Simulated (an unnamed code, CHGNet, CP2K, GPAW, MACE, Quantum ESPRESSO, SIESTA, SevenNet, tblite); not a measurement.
**Other levels on Pnnm (COD entry) AlH3, size series (24 atoms)**

The cell holds 24 atoms: 6 Al and 18 H. Its edges and angles: a = 5.381 Å, b = 7.356 Å, c = 5.775 Å, α = 90.0°, β = 90.0°, γ = 90.0°. It derives from AlH3 (Pnnm (measured, COD)), repeated 1×1×1. Pnnm (COD entry) AlH3 (cell 5.381, 7.356, 5.775, 90, 90, 90), 1 x 1 x 1 conventional cells; ideal positions. Then every atom was moved at random, 0.05 Å r.m.s. a Cartesian component (hydrogen 0.6 of that).

Geometry: as built.

The reference, a calculation:

```
method                                           : Kohn-Sham DFT, PBE, PAW, plane waves (unnamed code); cutoff 420 eV, Γ point, fermi-dirac smearing of 0.05 eV; PAW set soft_2
r.m.s. force component                           : 0.697 eV/Å
longest force                                    : 2.868 eV/Å
pressure                                         : 0.3004 GPa
gap (highest filled to lowest empty level) : 3.676 eV
SCF cycles                                       : 6
time                                             : 0.87 s on 8 threads of Arm Neoverse V2, shared host
CPU time                                         : 2.2 s
```

Runs, in no order:
A. SIESTA PBE, DZP, shift 0.002 Ry, mesh 300 Ry: Kohn-Sham DFT, PBE, PseudoDojo 0.4.1 norm-conserving pseudopotentials (converted to PSML), numerical atomic orbitals (DZP), diagonalisation
B. QE PBE+D3(BJ), sssp-1.3.0-efficiency, 45/360 Ry: Kohn-Sham DFT, PBE+D3(BJ), SSSP efficiency 1.3.0 pseudopotentials, plane waves
C. GPAW RPBE, LCAO dzp, h 0.2 Å: Kohn-Sham DFT, RPBE, PAW, atomic orbitals (dzp)
D. CP2K PBE, DZVP-UZH, 450/30 Ry, diagonalisation: Kohn-Sham DFT, PBE, GTH-PBE pseudopotentials, Gaussian and plane waves, DZVP-MOLOPT (UZH set), diagonalisation
E. CP2K BLYP, DZVP-MOLOPT-SR, 450/50 Ry, diagonalisation: Kohn-Sham DFT, BLYP, GTH-BLYP pseudopotentials, Gaussian and plane waves, DZVP-MOLOPT-SR-GTH, diagonalisation

Q: Order them from the smallest to the largest r.m.s. force difference.

B, D, C, A, E.

```
                                                     run  Δ force, r.m.s. (meV/Å)  share of r.m.s. force (%)
      B. QE PBE+D3(BJ), sssp-1.3.0-efficiency, 45/360 Ry                     7.41                       1.06
       D. CP2K PBE, DZVP-UZH, 450/30 Ry, diagonalisation                     15.9                       2.28
                         C. GPAW RPBE, LCAO dzp, h 0.2 Å                     44.1                       6.33
         A. SIESTA PBE, DZP, shift 0.002 Ry, mesh 300 Ry                     66.3                       9.51
E. CP2K BLYP, DZVP-MOLOPT-SR, 450/50 Ry, diagonalisation                      137                       19.6
```

The electronic-structure runs sample only Γ, in a cell whose shortest periodic width is 5 Å.

[Logs are printed without paths, hosts, clocks, repeated set-up lines and the standing remarks that a program may print on its own settings, such as how far it seeks lower states.]

[Hosts, paths, dates, database ids (printed as entryN), source tags and the programs' standing remarks are cut or masked in the printed files.]

[This study's Quantum ESPRESSO runs used version 7.5.]
